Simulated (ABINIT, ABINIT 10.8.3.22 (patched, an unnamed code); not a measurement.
# Quasiparticle gap of AlN (P6_3mc) in ABINIT

Wanted: ground state, empty states, screening and self-energy for AlN (P6_3mc).

Method: LDA and many-body steps on it, plane waves, in ABINIT 10.8.3.22 (patched build).

This is a report of a sequence of runs, with most program output left out.

The database entry behind the starting cell differs from later determinations by our own check (inner coordinate u about 0.002 short), so it need not match the best structure at ambient conditions.

## 1. The starting structure

Symmetry: P6_3mc, No. 186, hexagonal system. Conventional cell: a = 3.113 Å, b = 3.113 Å, c = 4.981 Å, α = 90.00°, β = 90.00°, γ = 120.00°. Nearest to Al lie 4 N at 1.89 Å. Nearest to N lie 4 Al at 1.89 Å. Farther neighbours and most contacts between anions are not listed.

Structure file:

```cif
data_structure
_symmetry_space_group_name_H-M 'P6_3mc'
_symmetry_Int_Tables_number 186
_cell_length_a 3.1130
_cell_length_b 3.1130
_cell_length_c 4.9810
_cell_angle_alpha 90.000
_cell_angle_beta 90.000
_cell_angle_gamma 120.000
_cell_volume 41.80
loop_
_atom_site_label
_atom_site_type_symbol
_atom_site_symmetry_multiplicity
_atom_site_Wyckoff_symbol
_atom_site_fract_x
_atom_site_fract_y
_atom_site_fract_z
_atom_site_occupancy
Al1 Al 2 b 0.33333 0.66667 0.00000 1
N1 N 2 b 0.33333 0.66667 0.38000 1
```

The cell and positions come from the Crystallography Open Database and are kept as given unless a step says otherwise.

## 2. Ground state

This step: ABINIT 10.8.3.22 (patched build); DFT, LDA, plane waves, norm-conserving pseudopotentials.

The ground-state density comes first.

File run.abi:

```
acell 3*1.0 Angstrom
rprim 
  3.113000000011 -0.000000000003 0.000000000000
  -1.556500000003 2.695937081992 0.000000000000
  0.000000000000 0.000000000000 4.981000000000
ntypat 2
znucl 13 7
natom 4
typat 1 1 2 2
xred 
  0.333333333333 0.666666666667 0.000000000000
  0.666666666667 0.333333333333 0.500000000000
  0.333333333333 0.666666666667 0.380000000000
  0.666666666667 0.333333333333 0.880000000000
pp_dirpath "pseudos"
pseudos "Al.upf, N.upf"
ecut 36
ngkpt 6 6 4
nshiftk 1
shiftk 0 0 0
kptopt 1
chksymbreak 0
nband 14
occopt 1
tolvrs 1e-10
nstep 60
prtwf 0
optforces 0
optstress 0
indata_prefix "in"
outdata_prefix "out"
tmpdata_prefix "tmp"
```

Run with:

```console
$ abinit run.abi > log
```

Run time: 23 s. Hardware: 1 MPI rank of Arm Neoverse V1, shared host; peak memory 0.07 GiB.

This step gave:

```
total energy               : -698.9557 eV
gap                        : 4.255 eV
k of the valence top       : 0, 0, 0
k of the conduction bottom : 0, 0, 0
least direct gap           : 4.255 eV
```

The gap is direct, at Γ.

## 3. Bands along the symmetry lines

The cheap functional maps the bands first; the places of the edges decide which points the dearer methods must see.

File run.abi:

```
acell 3*1.0 Angstrom
rprim 
  3.113000000011 -0.000000000003 0.000000000000
  -1.556500000003 2.695937081992 0.000000000000
  0.000000000000 0.000000000000 4.981000000000
ntypat 2
znucl 13 7
natom 4
typat 1 1 2 2
xred 
  0.333333333333 0.666666666667 0.000000000000
  0.666666666667 0.333333333333 0.500000000000
  0.333333333333 0.666666666667 0.380000000000
  0.666666666667 0.333333333333 0.880000000000
pp_dirpath "pseudos"
pseudos "Al.upf, N.upf"
ecut 36
iscf -2
irdden 1
kptopt 0
nkpt 75
kpt 
  0.00000000 0.00000000 0.00000000
  0.06250000 0.00000000 0.00000000
  0.12500000 0.00000000 0.00000000
  0.18750000 0.00000000 0.00000000
  0.25000000 0.00000000 0.00000000
  0.31250000 0.00000000 0.00000000
  0.37500000 0.00000000 0.00000000
  0.43750000 0.00000000 0.00000000
  0.50000000 0.00000000 0.00000000
  0.47916667 0.04166667 0.00000000
  0.45833333 0.08333333 0.00000000
  0.43750000 0.12500000 0.00000000
  0.41666666 0.16666666 0.00000000
  0.39583333 0.20833333 0.00000000
  0.37500000 0.25000000 0.00000000
  0.35416666 0.29166666 0.00000000
  0.33333333 0.33333333 0.00000000
  0.29166666 0.29166666 0.00000000
  0.25000000 0.25000000 0.00000000
  0.20833333 0.20833333 0.00000000
  0.16666666 0.16666666 0.00000000
  0.12500000 0.12500000 0.00000000
  0.08333333 0.08333333 0.00000000
  0.04166667 0.04166667 0.00000000
  0.00000000 0.00000000 0.00000000
  0.00000000 0.00000000 0.06250000
  0.00000000 0.00000000 0.12500000
  0.00000000 0.00000000 0.18750000
  0.00000000 0.00000000 0.25000000
  0.00000000 0.00000000 0.31250000
  0.00000000 0.00000000 0.37500000
  0.00000000 0.00000000 0.43750000
  0.00000000 0.00000000 0.50000000
  0.06250000 0.00000000 0.50000000
  0.12500000 0.00000000 0.50000000
  0.18750000 0.00000000 0.50000000
  0.25000000 0.00000000 0.50000000
  0.31250000 0.00000000 0.50000000
  0.37500000 0.00000000 0.50000000
  0.43750000 0.00000000 0.50000000
  0.50000000 0.00000000 0.50000000
  0.47916667 0.04166667 0.50000000
  0.45833333 0.08333333 0.50000000
  0.43750000 0.12500000 0.50000000
  0.41666666 0.16666666 0.50000000
  0.39583333 0.20833333 0.50000000
  0.37500000 0.25000000 0.50000000
  0.35416666 0.29166666 0.50000000
  0.33333333 0.33333333 0.50000000
  0.29166666 0.29166666 0.50000000
  0.25000000 0.25000000 0.50000000
  0.20833333 0.20833333 0.50000000
  0.16666666 0.16666666 0.50000000
  0.12500000 0.12500000 0.50000000
  0.08333333 0.08333333 0.50000000
  0.04166667 0.04166667 0.50000000
  0.00000000 0.00000000 0.50000000
  0.50000000 0.00000000 0.50000000
  0.50000000 0.00000000 0.43750000
  0.50000000 0.00000000 0.37500000
  0.50000000 0.00000000 0.31250000
  0.50000000 0.00000000 0.25000000
  0.50000000 0.00000000 0.18750000
  0.50000000 0.00000000 0.12500000
  0.50000000 0.00000000 0.06250000
  0.50000000 0.00000000 0.00000000
  0.33333333 0.33333333 0.50000000
  0.33333333 0.33333333 0.43750000
  0.33333333 0.33333333 0.37500000
  0.33333333 0.33333333 0.31250000
  0.33333333 0.33333333 0.25000000
  0.33333333 0.33333333 0.18750000
  0.33333333 0.33333333 0.12500000
  0.33333333 0.33333333 0.06250000
  0.33333333 0.33333333 0.00000000
istwfk *1
nband 15
nbdbuf 2
tolwfr 1e-08
nstep 40
prtwf 0
prtvol 0
indata_prefix "in"
outdata_prefix "out"
tmpdata_prefix "tmp"
```

Run with:

```console
$ abinit run.abi > log
```

The job ended after 44 s (1 MPI rank; peak memory 0.11 GiB).

This step gave:

* gap: 4.255 eV
* k of the valence top: 0, 0, 0
* k of the conduction bottom: 0, 0, 0
* least direct gap: 4.255 eV

The gap is 4.255 eV, as in the run before at this level.

The electronic bands at the labelled points (eV, zero at the top of the highest filled band; v1 is the highest filled band, c1 the lowest empty one):

```
    point     v4     v3     v2     v1    c1    c2     c3     c4
        Γ  -0.84  -0.18  -0.18   0.00  4.25  6.56  10.47  11.00
  halfway  -2.43  -1.55  -0.44  -0.38  6.16  7.52   7.98   9.89
        M  -3.36  -2.08  -1.79  -0.66  5.70  5.72   8.11  10.17
  halfway  -3.11  -3.01  -1.88  -1.51  5.42  7.04   8.79   9.96
        K  -3.79  -2.44  -2.40  -2.40  4.95  8.26   9.59   9.59
  halfway  -3.35  -1.68  -0.87  -0.60  6.80  7.36   8.46   9.00
        Γ  -0.84  -0.18  -0.18   0.00  4.25  6.56  10.47  11.00
  halfway  -0.74  -0.74  -0.28  -0.28  5.18  6.69  10.14  10.97
        A  -0.52  -0.52  -0.52  -0.52  6.43  6.43  10.17  10.17
  halfway  -1.60  -1.60  -1.02  -1.02  6.46  6.46   9.37   9.37
        L  -1.45  -1.45  -1.36  -1.36  5.23  5.23   9.14   9.14
  halfway  -2.75  -2.75  -0.93  -0.93  6.09  6.09   9.10   9.10
        H  -3.87  -3.87  -0.79  -0.79  7.33  7.33   7.77   7.77
  halfway  -1.82  -1.82  -1.21  -1.21  6.65  6.65   9.36   9.36
        A  -0.52  -0.52  -0.52  -0.52  6.43  6.43  10.17  10.17
jump to L  -1.45  -1.45  -1.36  -1.36  5.23  5.23   9.14   9.14
  halfway  -2.57  -1.91  -1.20  -0.92  5.00  5.80   9.23   9.35
        M  -3.36  -2.08  -1.79  -0.66  5.70  5.72   8.11  10.17
jump to H  -3.87  -3.87  -0.79  -0.79  7.33  7.33   7.77   7.77
  halfway  -4.46  -2.94  -1.48  -1.48  5.79  8.12   8.59   8.59
        K  -3.79  -2.44  -2.40  -2.40  4.95  8.26   9.59   9.59
```

## 4. Empty states on the mesh, 3×3×2 mesh, 49 bands

The sums over transitions need many empty states on a uniform mesh; this step solves for them.

File run.abi:

```
acell 3*1.0 Angstrom
rprim 
  3.113000000011 -0.000000000003 0.000000000000
  -1.556500000003 2.695937081992 0.000000000000
  0.000000000000 0.000000000000 4.981000000000
ntypat 2
znucl 13 7
natom 4
typat 1 1 2 2
xred 
  0.333333333333 0.666666666667 0.000000000000
  0.666666666667 0.333333333333 0.500000000000
  0.333333333333 0.666666666667 0.380000000000
  0.666666666667 0.333333333333 0.880000000000
pp_dirpath "pseudos"
pseudos "Al.upf, N.upf"
ecut 36
ngkpt 3 3 2
nshiftk 1
shiftk 0 0 0
kptopt 1
chksymbreak 0
iscf -2
irdden 1
istwfk *1
nband 49
nbdbuf 4
tolwfr 1e-09
nstep 60
prtvol 0
indata_prefix "in"
outdata_prefix "out"
tmpdata_prefix "tmp"
```

Run with:

```console
$ abinit run.abi > log
```

Wall time 16 s (1 MPI rank); peak memory 0.07 GiB.

This step gave:

- gap: 4.255 eV
- k of the valence top: 0, 0, 0
- k of the conduction bottom: 0, 0, 0
- least direct gap: 4.255 eV
- k points computed: 6
- lowest point of the top converged band, above the valence top: 43.29 eV

On this mesh the gap is 4.255 eV.

## 5. Screening, 3×3×2 mesh, 45 bands, screening to 119.7 eV

The RPA dielectric matrix is built and inverted for each q.

This step: RPA screening on LDA, plane waves, norm-conserving pseudopotentials.

Edit run.abi of step 4 so:

```diff
@@ -22,10 +22,11 @@
 chksymbreak 0
-iscf -2
-irdden 1
 istwfk *1
-nband 49
-nbdbuf 4
-tolwfr 1e-09
-nstep 60
-prtvol 0
+occopt 1
+irdwfk 1
+optdriver 3
+nband 45
+ecuteps 4.4
+inclvkb 2
+awtr 1
+symchi 1
 indata_prefix "in"
```

Run with:

```console
$ abinit run.abi > log
```

The job ended after 7.9 s (1 MPI rank; peak memory 0.13 GiB).

Numbers from this step:

```
ε∞ with local fields, on this mesh, along the program's q direction : 5.050
the same without local fields                                       : 5.514
plasma frequency                                                    : 22.97 eV
plane waves in the screening matrix                                 : 135
```

Local fields lower ε∞ by 8 %. On a Γ-centred mesh this coarse the value itself is usually too large, while a short band sum pulls it down.

## 6. Self-energy, 3×3×2 mesh, 45 bands, screening to 119.7 eV

The self-energy is evaluated for the states that the input lists, and the levels follow from it, in one-shot runs by the linearised quasiparticle equation.

This step: G0W0 on LDA, plane waves, norm-conserving pseudopotentials.

Edit run.abi of step 5 so:

```diff
@@ -25,8 +25,15 @@
 irdwfk 1
-optdriver 3
+optdriver 4
 nband 45
+gwcalctyp 0
+ecutsigx 36
+symsigma 1
+nkptgw 1
+kptgw 
+  0.0000000000 0.0000000000 0.0000000000
+bdgw 
+  6 10
 ecuteps 4.4
-inclvkb 2
-awtr 1
-symchi 1
+irdscr 1
+ppmodel 1
 indata_prefix "in"
```

Run with:

```console
$ abinit run.abi > log
```

Wall time 3.4 s (1 MPI rank); peak memory 0.13 GiB.

Numbers from this step:

```yaml
g0w0_gap_on_the_points_computed: 5.571 eV
starting_gap_on_the_mesh: 4.255 eV
k_of_the_valence_top: 0, 0, 0
k_of_the_conduction_bottom: 0, 0, 0
z_at_the_valence_top: 0.794
z_at_the_conduction_bottom: 0.819
least_direct_g0w0_gap_on_the_computed_points: 5.571 eV
```

The gap on the mesh goes from 4.26 eV to 5.57 eV, a correction of +1.32 eV.

Limits: finite bands, cutoff and mesh; coarse k mesh. v1 is the top filled band, c1 the lowest empty one. The levels before and after the correction (eV, zero at the valence-band top of each column):

```
           conduction bottom  valence top
Kohn-Sham               4.26         0.00
     G0W0               5.57         0.00
```

```
             level  energy (eV)
Kohn-Sham  Γ v3-v2       -0.178
Kohn-Sham     Γ v1        0.000
Kohn-Sham     Γ c1        4.255
Kohn-Sham     Γ c2        6.563
     G0W0  Γ v3-v2       -0.263
     G0W0     Γ v1        0.000
     G0W0     Γ c1        5.571
     G0W0     Γ c2        7.967
```

## 7. Where the time went

Times are wall times on 1 MPI rank of Arm Neoverse V1, shared host, good to a factor of about two.

```
                          step   time  share  memory (GiB)
                  ground state   23 s   25 %          0.07
bands along the symmetry lines   44 s   47 %          0.11
      empty states on the mesh   16 s   17 %          0.07
                     screening  7.9 s    8 %          0.13
                   self-energy  3.4 s    4 %          0.13
```

## 8. Outcome

```
LDA gap              : 4.26 eV, direct
G0W0 gap on the mesh : 5.57 eV
GW settings          : 3×3×2 mesh, 45 bands, screening to 119.7 eV, Godby-Needs plasmon pole
known limits         : not at the basis limit; coarse k mesh
```

G0W0 moves the gap on the mesh from 4.26 eV to 5.57 eV (+1.32 eV), with Z of 0.79 and 0.82 at the edges. Local fields lower the RPA ε∞ on this mesh from 5.51 to 5.05; a Γ-centred mesh this coarse tends to raise both, most where the direct gap is narrow, while a short band sum lowers them. Only 1 of the mesh's irreducible points was corrected, so a valley elsewhere could overtake. The dearest step here is «bands along the symmetry lines». Bands and cutoff are finite, so the gap is not at the basis limit. The miss can reach some tenths of an eV and take either sign; the mesh is an error of its own. In the G0W0 run levels were corrected at 1 k point alone, so a gap called «on the mesh» is the least over those, and an edge elsewhere would be missed. The 3×3×2 mesh is coarse for this cell, which bears on the long-range parts of exchange and screening.

[Paths, hosts, dates, memory and timing lines, banners, echoed tables and standing remarks are left out of the program output.]

[Logs are printed without paths, hosts, clocks, repeated set-up lines and the standing remarks that a program may print on its own settings, such as how far it seeks lower states.]

[Runs of the session that timed out or met a known fault of the program may be left out.]

[Hosts, paths, dates, database ids (printed as entryN), source tags and the programs' standing remarks are cut or masked in the printed files.]

[G0W0 gaps are taken among the corrected bands and points alone; a level outside them can change the order at an edge.]

[Where the unnamed code stands beside ABINIT at settings called matched, ABINIT's density can come from a denser mesh and the files from another edition; pairs whose starting gaps differed by over 0.03 eV were left out, so agreement reads better than it is.]
